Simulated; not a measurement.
## Al32O47 (V_O): charge-transition level (+1/0) of V_O above the valence top against share of exact exchange, fitted and tested on a withheld row

System: Al32O47 (V_O), 32 Al and 47 O in the cell. Cell as run: a = 10.278, b = 10.278, c = 10.278 Å, angles 55.3, 55.3, 55.3°, 79 atoms. From the study “How the gap and the level of V_O in Al2O3 (R-3c) follow the exchange fraction”.

Method: plane-wave PAW DFT; relaxations with PBEsol, then single points with PBEsol and HSE06 form with several shares of exact exchange, on supercells at fixed charge in a uniform background. Settings shared by all rows: PAW set soft 1. The atoms were held at the semilocal structure, so a distortion that exact exchange would bring is missing. Only the charges 0 and +1 were run, each from one start, so (+1/0) need not be a change between stable states. Limits: one k-point off the zone centre stands for the whole zone; the structures are those of PBEsol; force components of up to 0.29 eV/Å remain in a run at the final settings.

One row a share; atoms held at the PBEsol structures; one point at (¼, ¼, ¼).

Results; the value marked ? is withheld:

| share of exact exchange | charge-transition level (+1/0) of V_O above the valence top (eV) |
| --- | --- |
| 0.1 | 3.238 |
| 0.2 | 3.751 |
| 0.25 | 4.010 |
| 0.3 | ? |
| 0.4 | 4.797 |

**Question.** Choose a law, fit it, and give the withheld charge-transition level (+1/0) of V_O above the valence top (share of exact exchange = 0.3).

**Law.** With the atoms held, the exchange term enters the Hamiltonian in proportion to its share α and the orbitals change little, so a charge-transition level of a localised state, formed from total energies and counted from the valence top, moves nearly on a straight line in α. In symbols, E = c0 + c1 α, with charge-transition level (+1/0) of V_O above the valence top in eV.

**Fit.** Least squares on 4 rows: the means are 0.2375 for α and 3.949 for the value; the sums about the means are Sxx = 0.046875 and Sxy = 0.24375. So c1 = Sxy/Sxx = 5.2 and c0 = 3.949 − c1 × 0.2375 = 2.714.

| share of exact exchange | α | computed | fit | computed − fit |
| --- | --- | --- | --- | --- |
| 0.1 | 0.1 | 3.238 | 3.2340 | 0.0040 |
| 0.2 | 0.2 | 3.751 | 3.7540 | -0.0030 |
| 0.25 | 0.25 | 4.010 | 4.0140 | -0.0040 |
| 0.4 | 0.4 | 4.797 | 4.7940 | 0.0030 |

The slope is 0.52 eV for each 0.1 of exact exchange.

**Prediction.** At share of exact exchange = 0.3, α = 0.3, so the law predicts 4.2740 eV. The computed value is 4.271 eV, 0.0030 below the prediction (0.1 % of it). The row lies between fitted rows, so this is an interpolation. The miss is about equal to the rms residual of the fit, 0.0035.

Wall times in the study that this comes from, which may hold more runs than are used here, on shared hosts:

| run | level | formula | atoms | charge | k-mesh | cutoff | hardware | runs | wall time |
| --- | --- | --- | --- | --- | --- | --- | --- | --- | --- |
| SCF, from a saved state | HSE06-type hybrid | Al32O47 | 79 | 0 | 1×1×1 | 420 eV | 1 × NVIDIA GB200 (shared by up to 2 runs) with 32 threads of Arm Neoverse V2 | 3 | 7.1 to 7.8 s each |
| SCF and fields at the nuclei, from a saved state | HSE06-type hybrid, spin-polarised | Al32O47 | 79 | +1 | 1×1×1 | 420 eV | 1 × NVIDIA GB200 (shared by up to 2 runs) with 32 threads of Arm Neoverse V2 | 3 | 17 to 18 s each |
| SCF and bands | HSE06-type hybrid | Al2O3 | 10 | 0 | 2×2×2 | 420 eV | 1 × NVIDIA GB200 (shared by up to 2 runs) with 32 threads of Arm Neoverse V2 | 3 | 76 s to 2 min each |
| place-levels (post-processing) | HSE06-type hybrid | Al32O47 | 79 | 0 | – | – | 32 threads of Arm Neoverse V2 | 1 | 0.13 s |

Each time is that of one step. Some steps read the files of earlier runs, which need not all be listed here.

[Hosts, paths, dates, database ids (printed as entryN), source tags and the programs' standing remarks are cut or masked in the printed files.]
